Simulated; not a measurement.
# CuS (Fm-3m): phonon inputs changed

Aim: a phonon run on CuS (Fm-3m) at the usual settings, then tests of other inputs against it.

Method: DFT PBEsol, scalar-relativistic, plane waves, norm-conserving pseudopotentials.

## 1. The structure

The structure is cubic, space group Fm-3m (No. 225). The conventional cell has a = 4.801 Å, b = 4.801 Å, c = 4.801 Å, α = 90.00°, β = 90.00°, γ = 90.00°. Cu has 6 S at 2.40 Å nearest. Nearest to S lie 6 Cu at 2.40 Å. Farther neighbours and most contacts between anions are not listed.

## 2. Zone-centre response

The cell comes from relaxations at this level that are not shown. The zone centre is the only wavevector solved here; it holds the modes that light can see, as far as symmetry allows. No field response is asked, since the mesh shows no gap.

Input file input.yaml:

```yaml
crystal:
  lattice:
    - [0.0, 2.4002778716, 2.4002778716]
    - [2.4002778716, 0.0, 2.4002778716]
    - [2.4002778716, 2.4002778716, 0.0]
  atoms:
    - { symbol: Cu, position: [0.0, 0.0, 0.0] }
    - { symbol: S, position: [0.5, 0.5, 0.5] }
kpoints:
  mp_grid: { grid: [16, 16, 16] }
hamiltonian:
  xc: pbesol
  pseudopotentials: { kind: nc }
scf:
  occupations: { method: methfessel_paxton, width: 0.15 }
output:
  eigenvalues: true
phonons:
  method: dfpt
```

The run is started by

```console
$ dft run input.yaml --threads 4 --pin off --max-ram 7168MiB --backend cpu --events-out ev --progress --plain --runs-dir out
```

Numbers of over 12 decimals in the logs are rounded to 6 here.

The program printed:

```text
Engine: dft, aarch64-unknown-linux-gnu
Pseudopotentials: kind: nc
Pseudopotential: Cu, nc, valence charge 19, recommended cutoff 1251.723767 eV (normal), Cu.nc.paw (PseudoDojo's, or run here from an input of PseudoDojo's: the run reads no file of this project's for it)
Pseudopotential: S, nc, valence charge 6, recommended cutoff 707.496042 eV (normal), S.nc.paw (PseudoDojo's, or run here from an input of PseudoDojo's: the run reads no file of this project's for it)
Functional definition: PBEsol
  exchange = pbesol_x
  correlation = pbesol_c
Crystal: 2 atoms, lattice volume = 27.658 Å³
Basis set: ecut = 1251.723767 eV, 2733 PW (Γ), exchange–correlation on 80×80×80 points (8 copies of the dense FFT grid, shifted against one another)
Bands: 17, of which v1, the nominal top of the filled ones, is band 13 counted from 1 (12 counted from 0)
Symmetry: 48 space group operations
k-points: 349 of 4096 (irreducible under 8 space group operations, time reversal used)
Non-local potential: Cu, projectors of the file, l = 0: 2, l = 1: 2, l = 2: 2
Non-local potential: S, projectors of the file, l = 0: 2, l = 1: 2, l = 2: 2
Initial density: superposition of atomic densities (chi_scale 0.1, normalization cell, long waves kept (reshape's long-wave potential 0.00 eV rms))
Initial wavefunctions: pseudopotential atomic-orbital guess
Functional: x = pbesol(κ = 0.804, μ = 0.123457), c = pbesol(β = 0.046)
SCF iter   1: F=—  HF=-5455.797097 eV  |F-HF|=—  |Δ(HF+E_count)|=         —  Δρ=8.48e-2  dr2=1.39e0  ethr=3.10e-3  ⟨swp⟩=6.0  Hψ=33911  notcnv=0
preconditioner: auto → Kerker (q_TF=auto, 2.683 Å⁻¹)  [metal: Δε(μ)=0.011 eV  Ē_g=10.784 eV  σ=0.150 eV  W_gap=0.06  n_scr=14 (ndim 8)  ℏωp=29.1 eV  f_vac=0.000  D(μ)=1.04/eV (n_scr^D=8)]
SCF iter   2: F=—  HF=-5455.541370 eV  |F-HF|=—  |Δ(HF+E_count)|=   2.56e-1  S|Δr|=    0.00e0  Δρ=3.74e-2  dr2=1.03e-1  ethr=3.10e-3  ⟨swp⟩=2.4  Hψ=11993  notcnv=0  defer=41
SCF iter   3: F=—  HF=-5455.520316 eV  |F-HF|=—  |Δ(HF+E_count)|=   2.11e-2  S|Δr|=    0.00e0  Δρ=1.58e-2  dr2=2.39e-2  ethr=4.13e-4  ⟨swp⟩=2.1  Hψ=12498  notcnv=0  defer=41
SCF iter   4: F=—  HF=-5455.515297 eV  |F-HF|=—  |Δ(HF+E_count)|=   5.02e-3  S|Δr|=    0.00e0  Δρ=3.77e-3  dr2=1.77e-3  ethr=9.56e-5  ⟨swp⟩=1.0  Hψ=5896  notcnv=0  defer=41
SCF iter   5: F=—  HF=-5455.514979 eV  |F-HF|=—  |Δ(HF+E_count)|=   3.18e-4  S|Δr|=    0.00e0  Δρ=4.32e-4  dr2=2.47e-5  ethr=7.07e-6  ⟨swp⟩=1.2  Hψ=6365  notcnv=0  defer=41
SCF iter   6: F=—  HF=-5455.514980 eV  |F-HF|=—  |Δ(HF+E_count)|=   9.47e-7  S|Δr|=    0.00e0  Δρ=3.36e-5  dr2=1.57e-7  ethr=9.88e-8  ⟨swp⟩=2.9  Hψ=10283  notcnv=0  defer=41
SCF iter   7: F=—  HF=-5455.514981 eV  |F-HF|=—  |Δ(HF+E_count)|=   7.36e-7  S|Δr|=    0.00e0  Δρ=6.36e-6  dr2=5.77e-9  ethr=6.29e-10  ⟨swp⟩=2.1  Hψ=9119  notcnv=0  defer=41
SCF iter   8: F=—  HF=-5455.514981 eV  |F-HF|=—  |Δ(HF+E_count)|=  1.56e-10  S|Δr|=    0.00e0  Δρ=2.14e-6  dr2=1.01e-9  ethr=2.31e-11  ⟨swp⟩=2.6  Hψ=10255  notcnv=0  defer=41
SCF iter   9: F=—  HF=-5455.514981 eV  |F-HF|=—  |Δ(HF+E_count)|=  9.46e-11  S|Δr|=    0.00e0  Δρ=3.52e-7  dr2=2.74e-11  ethr=4.04e-12  ⟨swp⟩=2.5  Hψ=8036  notcnv=0  defer=41
SCF iter  10: F=-5455.514981 eV  HF=-5455.514981 eV  |F-HF|=9.09e-13  |Δ(HF+E_count)|=  5.46e-12  S|Δr|=    0.00e0  Δρ=7.09e-8  dr2=9.33e-13  ethr=1.00e-12  ⟨swp⟩=6.8  Hψ=26542  notcnv=0
SCF 1 converged in 10 iterations: F = -5455.514981 eV  dr2 = 9.33e-13
DFPT response loops at Γ: preconditioner auto → Kerker (q_TF=auto, 2.683 Å⁻¹) (partly filled bands, converged f_vac=0.000); β = 1.00, the filter's whole step (`scf.mixing.beta` (0.50) is not read by the response loops under this deck's `scf.mixing.preconditioner`; to damp them name `kerker` or `kerker_dos`, under which they read `scf.mixing.beta`, and type it under 1.00, their step now; both keys bind the ground state too); Broyden in place of MSR1
SCF converged after 10 iterations
Stability not checked: this state was not tested for a lower state beside it, because cold or Methfessel-Paxton smearing, or corrected tetrahedra, fill the levels in a way that the test cannot read (fill_not_monotonic; see scf.lower_state_search)
Free energy (F): -5455.514981 eV
Harris-Foulkes:  -5455.514981 eV  (|F-HF|=9.09e-13)
Internal energy: -5455.517056 eV  (E = F + TS)
E sigma→0 (E₀):  -5455.515500 eV
Entropy (-TS):   0.002075 eV (1.038 meV/atom)
Fermi energy:    12.521050 eV
Step filling:    the computed levels leave a gap of 0.0000 eV = 0.0 smearing widths at the electron count; against every level under it full and every level over it empty, smearing changes F+E_penalty+E_count by +0.690 meV and its σ→0 estimate by +0.171 meV
--- Per-component energies (eV) ---
  E_band       = -406.465182
  E_kinetic    = 2475.423964
  E_local      = -5210.134177  (includes V_loc(G=0)·N_el)
  E_nonlocal   = -870.546924
  E_hartree    = 1967.470530
  E_xc         = -715.192042
  E_vxc        = -736.149182  (∫ρ·V_xc dr)
  E_ewald      = -3102.538407
  E_smearing   = 0.002075  (= −TS)
  E_closure    = -0.000000  (closes the sum)
  Σ components = -5455.514981   (vs F -5455.514981, Δ=0.00e0)
--- Band table (eV; the first three rows and the last of 349) ---
  k-point 0: bands = [... 9 lower, 9.4664, 11.6709, 11.6709, 11.6709, 16.6002, 22.1154, 22.1154, 22.1154]
  k-point 1: bands = [... 9 lower, 9.4774, 11.3886, 11.7795, 11.7795, 16.9055, 21.7664, 22.1397, 22.1397]
  k-point 2: bands = [... 9 lower, 9.5259, 10.8275, 12.0536, 12.0536, 17.5559, 21.1753, 22.0665, 22.0665]
  k-point 348: bands = [... 9 lower, 10.1791, 10.1791, 10.3425, 10.4770, 17.7504, 20.5946, 21.2845, 21.2845]
--- Phonons (Γ-DFPT): 2 representative perturbations + reference, on 349 of 4096 k-points (Σ response iterations 6) ---
  k mesh reduced under 8 symmetry operations, with k and −k counted as one. Each operation leaves every solved perturbation unchanged. A smaller set is not used because it would not reduce the number of displacements times k-points to solve
  ASR residual: 2.204e-4 → 0.000e0 eV/Å²; symmetrization residual: 4.582e-6 eV/Å²
  ASR residual per site (eV/Å²): 2.20e-4 5.65e-6
  Γ frequencies (cm⁻¹): 0.00 0.00 0.00 243.59 243.59 243.59
  non-analytic LO–TO correction: not included (Born effective charges unavailable; polar crystals: no LO–TO splitting at Γ)
```

It took 83 s on 4 threads of Arm Neoverse N1, shared host; peak memory 1.8 GiB.

This step gave:

| Item | Value |
| --- | --- |
| volume per atom | 13.83 Å³ |
| gap on the k-mesh | 0 eV |
| sum-rule residual before enforcement | 2.20e-4 eV/Å² |
| point group | m-3m |
| highest optical mode at the zone centre (no LO-TO term) | 243.6 cm⁻¹ |
| lowest optical zone-centre mode | 243.6 cm⁻¹ |

Patterns of degenerate modes are one choice out of their space. The modes at Γ (shares of kinetic energy by element, %):

| mode | frequency (cm⁻¹) | symmetry | Cu % | S % |
| --- | --- | --- | --- | --- |
| 1 | 0.0 | acoustic | 66 | 34 |
| 2 | 0.0 | acoustic | 66 | 34 |
| 3 | 0.0 | acoustic | 66 | 34 |
| 4 | 243.6 | T1u | 34 | 66 |
| 5 | 243.6 | T1u | 34 | 66 |
| 6 | 243.6 | T1u | 34 | 66 |

Displacements in mode 4 (243.6 cm⁻¹), the largest set to 1:
```
Cu1  0.00  0.00 -0.50
S2   0.00  0.00  1.00
```

Before it was imposed, the acoustic sum rule was missed by 2.2e-4 eV/Å². Small misses are needed for a sound result but don't prove that mesh and cutoff are converged. The lowest optical mode is real, 244 cm⁻¹.

## 3. Test: fixed occupations

The change under test: fixed occupations. Fixed occupations suit insulators. Against the base run the input also has a 2×2×2 q mesh and a cap on SCF iterations.

input.yaml, the sections that differ from step 2:

```yaml
scf:
  occupations: { method: fixed }
  max_iter: 100
phonons:
  method: dfpt
  qmesh: [2, 2, 2]
  temperatures: { t_max: 1000, t_step: 50 }
  qpath:
    path:
      - [[0.0, 0.0, 0.0], [0.5, 0.0, 0.5], [0.625, 0.25, 0.625]]
      - [[0.375, 0.375, 0.75], [0.0, 0.0, 0.0], [0.5, 0.5, 0.5], [0.5, 0.25, 0.75], [0.5, 0.0, 0.5]]
    npoints: 10
# crystal, kpoints, hamiltonian, output: as in step 2
```

The program printed:

```text
Error: inconsistent input (scf.occupations.method, magnetization): a σ = 0 step fill (method: fixed, or a smearing width below the step floor) cannot realise an odd electron count (25) without a locked total moment — the per-k integer fill puts the same N_el/2 bands in each spin channel; set magnetization.spin_polarized: true with magnetization.spin_locking.lock_magnetization: hard and an odd magnetization.initial_magnetization (the unpaired electron then fills one channel), or use a smearing method with a finite width, such as fermi_dirac
```

Run time: 0.06 s. Hardware: 4 threads; peak memory 0.069 GiB.

The input was rejected at the start.

The program's message: “Error: inconsistent input (scf.occupations.method, magnetization): a σ = 0 step fill (method: fixed, or a smearing width below the step floor) cannot realise an odd electron count (25) without a locke …”

The fault put into the input: fixed occupations on a metal.

## 4. Test: Methfessel-Paxton smearing 0.05 eV

The change under test: Methfessel-Paxton smearing 0.05 eV. Smearing changes how the states near the Fermi level or the gap screen a displacement. Against the base run the input also has a 2×2×2 q mesh.

input.yaml, as its differences from that of step 3:

```diff
@@ -14,4 +14,3 @@
 scf:
-  occupations: { method: fixed }
-  max_iter: 100
+  occupations: { method: methfessel_paxton, width: 0.05 }
 output:
```

The program printed:

```text
[...]
Crystal: 2 atoms, lattice volume = 27.658 Å³
Basis set: ecut = 1251.723767 eV, 2733 PW (Γ), exchange–correlation on 80×80×80 points (8 copies of the dense FFT grid, shifted against one another)
Bands: 17, of which v1, the nominal top of the filled ones, is band 13 counted from 1 (12 counted from 0)
Symmetry: 48 space group operations
k-points: 145 of 4096
[...]
SCF iter   1: F=—  HF=-5455.797202 eV  |F-HF|=—  |Δ(HF+E_count)|=         —  Δρ=8.45e-2  dr2=1.38e0  ethr=3.10e-3  ⟨swp⟩=6.0  Hψ=14110  notcnv=0
[...]
SCF iter  10: F=-5455.515705 eV  HF=-5455.515705 eV  |F-HF|=1.82e-12  |Δ(HF+E_count)|=  8.19e-12  S|Δr|=    0.00e0  Δρ=6.10e-8  dr2=5.39e-13  ethr=1.00e-12  ⟨swp⟩=7.9  Hψ=11356  notcnv=0
SCF 1 converged in 10 iterations: F = -5455.515705 eV  dr2 = 5.39e-13
phonons: the bands overlap, so this run is a metal and interpolates without the dipole-dipole term. If the crystal is really an insulator or semiconductor, its LO-TO splitting is missing
NSCF: frozen V_eff on 145 k-points
[...]
DFPT response loops at q = (0, 0, 0) (fractional): preconditioner auto → Kerker (q_TF=auto, 2.683 Å⁻¹) (partly filled bands, converged f_vac=0.000); β = 1.00, the filter's whole step (`scf.mixing.beta` (0.50) is not read by the response loops under this deck's `scf.mixing.preconditioner`; to damp them name `kerker` or `kerker_dos`, under which they read `scf.mixing.beta`, and type it under 1.00, their step now; both keys bind the ground state too); Broyden in place of MSR1
[...]
SCF converged after 10 iterations
[...]
Free energy (F): -5455.515705 eV
[...]
Internal energy: -5455.515693 eV  (E = F + TS)
E sigma→0 (E₀):  -5455.515702 eV
Entropy (-TS):   -0.000012 eV (-0.006 meV/atom)
Fermi energy:    12.497719 eV
[...]
--- Band table (eV; the first three rows and the last of 145) ---
  k-point 0: bands = [... 9 lower, 9.4649, 11.6716, 11.6716, 11.6716, 16.6004, 22.1155, 22.1155, 22.1155]
  k-point 1: bands = [... 9 lower, 9.4758, 11.3892, 11.7802, 11.7802, 16.9058, 21.7665, 22.1397, 22.1397]
  k-point 2: bands = [... 9 lower, 9.5243, 10.8275, 12.0540, 12.0540, 17.5562, 21.1754, 22.0666, 22.0666]
  k-point 144: bands = [... 9 lower, 10.1777, 10.1777, 10.3409, 10.4758, 17.7504, 20.5946, 21.2848, 21.2848]
--- Phonons (Γ-DFPT): 2 representative perturbations + reference (Σ response iterations 5) ---
  ASR residual: 1.965e-4 → 0.000e0 eV/Å²; symmetrization residual: 2.211e-6 eV/Å²
  ASR residual per site (eV/Å²): 1.96e-4 3.17e-5
  Γ frequencies (cm⁻¹): 0.00 0.00 0.00 244.04 244.04 244.04
--- Phonons (arbitrary-q DFPT): 3 irreducible q on the 2×2×2 mesh ---
  q = [0.0000, 0.0000, 0.0000] (star 1, of the zone-centre solve; hermiticity 9.47e-7, symmetrization 4.57e-15): -0.00 -0.00 -0.00 244.04 244.04 244.04
  q = [0.0000, 0.0000, -0.5000] (star 4, 2 solved perturbations on 1098 of 4096 k-point pairs; hermiticity 2.25e-8, symmetrization 1.13e-8, the responses' own estimated error 1.2e-4 eV/Å²): 20.97 20.97 150.97 150.97 189.74 290.79
  q = [0.0000, -0.5000, -0.5000] (star 3, 4 solved perturbations in 1940 linear systems a pass and spin channel, the states on 621 of 4096 k-point pairs; hermiticity 2.01e-7, symmetrization 1.46e-9, the responses' own estimated error 6.9e-5 eV/Å²): 84.75 84.75 134.66 270.36 270.36 305.88
  sum rule: each row above includes the acoustic sum rule's correction from the zone centre's row sums; it moved no ω² by more than (0.92 cm⁻¹)²
  mesh force constants: q→R imaginary residual 4.80e-17; ASR residual 1.965e-4 → 0.000e0 eV/Å²; symmetrization residual 6.217e-15 eV/Å²
  interpolated dispersion: 62 rows × 6 modes
  density of states and harmonic sums: on the 22×22×22 q-mesh, interpolated from the force constants of a 2×2×2 supercell (no non-analytic term)
  largest difference from the sums on the solved wave vectors: F 3.36e-2 eV, S 6.82e-5 and C_V 2.91e-5 eV/K
  zero-point energy: 0.062721 eV/cell   skipped modes (ω ≤ 0): 23, of them read as no rigid motion or as one in doubt: 20 (3.719e-2 modes/cell left out, lowest -11.76 cm⁻¹)   left out of the sums: 6.25e-3 of the cell's modes: C_V's classical limit lies that fraction below 3 k_B per atom; for a crystal, a wire or a layer, F and S can be off by more, and a phonons.interpolated_qmesh denser along its periods is the remedy for the sampling
```

Wall time 5.8 min (4 threads); peak memory 4.3 GiB.

Numbers from this step:

```yaml
sum_rule_residual_before_enforcement: 1.96e-4 eV/Å²
lowest_frequency_on_the_path: -10.98 cm⁻¹
highest_frequency_on_the_path_or_at_a_solved_wavevector: 305.9 cm⁻¹
highest_optical_mode_at_the_zone_centre_no_lo_to_term: 244.0 cm⁻¹
lowest_optical_zone_centre_mode: 244.0 cm⁻¹
lowest_mode_on_the_q_mesh_acoustic_modes_at_gamma_apart: 20.97 cm⁻¹
```

Frequencies (cm⁻¹) solved at each irreducible wavevector; negative means imaginary. Frequencies by wavevector, by row:

| q in reciprocal lattice units | star | mode 1 | mode 2 | mode 3 | mode 4 | mode 5 | mode 6 |
| --- | --- | --- | --- | --- | --- | --- | --- |
| 0 0 0 | 1 | 0 | 0 | 0 | 244 | 244 | 244 |
| 0 0 -0.5 | 4 | 21 | 21 | 151 | 151 | 189.7 | 290.8 |
| 0 -0.5 -0.5 | 3 | 84.8 | 84.8 | 134.7 | 270.4 | 270.4 | 305.9 |

Patterns of degenerate modes are one choice out of their space. The modes at Γ (shares of kinetic energy by element, %):

| mode | frequency (cm⁻¹) | symmetry | Cu % | S % |
| --- | --- | --- | --- | --- |
| 1 | 0.0 | acoustic | 66 | 34 |
| 2 | 0.0 | acoustic | 66 | 34 |
| 3 | 0.0 | acoustic | 66 | 34 |
| 4 | 244.0 | T1u | 34 | 66 |
| 5 | 244.0 | T1u | 34 | 66 |
| 6 | 244.0 | T1u | 34 | 66 |

With Methfessel-Paxton smearing 0.05 eV the modes at Γ move by up to 0.4 cm⁻¹.

[end of part 1 of 2]

[Logs are printed without paths, hosts, clocks, repeated set-up lines and the standing remarks that a program may print on its own settings, such as how far it seeks lower states.]

[Hosts, paths, dates, database ids (printed as entryN), source tags and the programs' standing remarks are cut or masked in the printed files.]
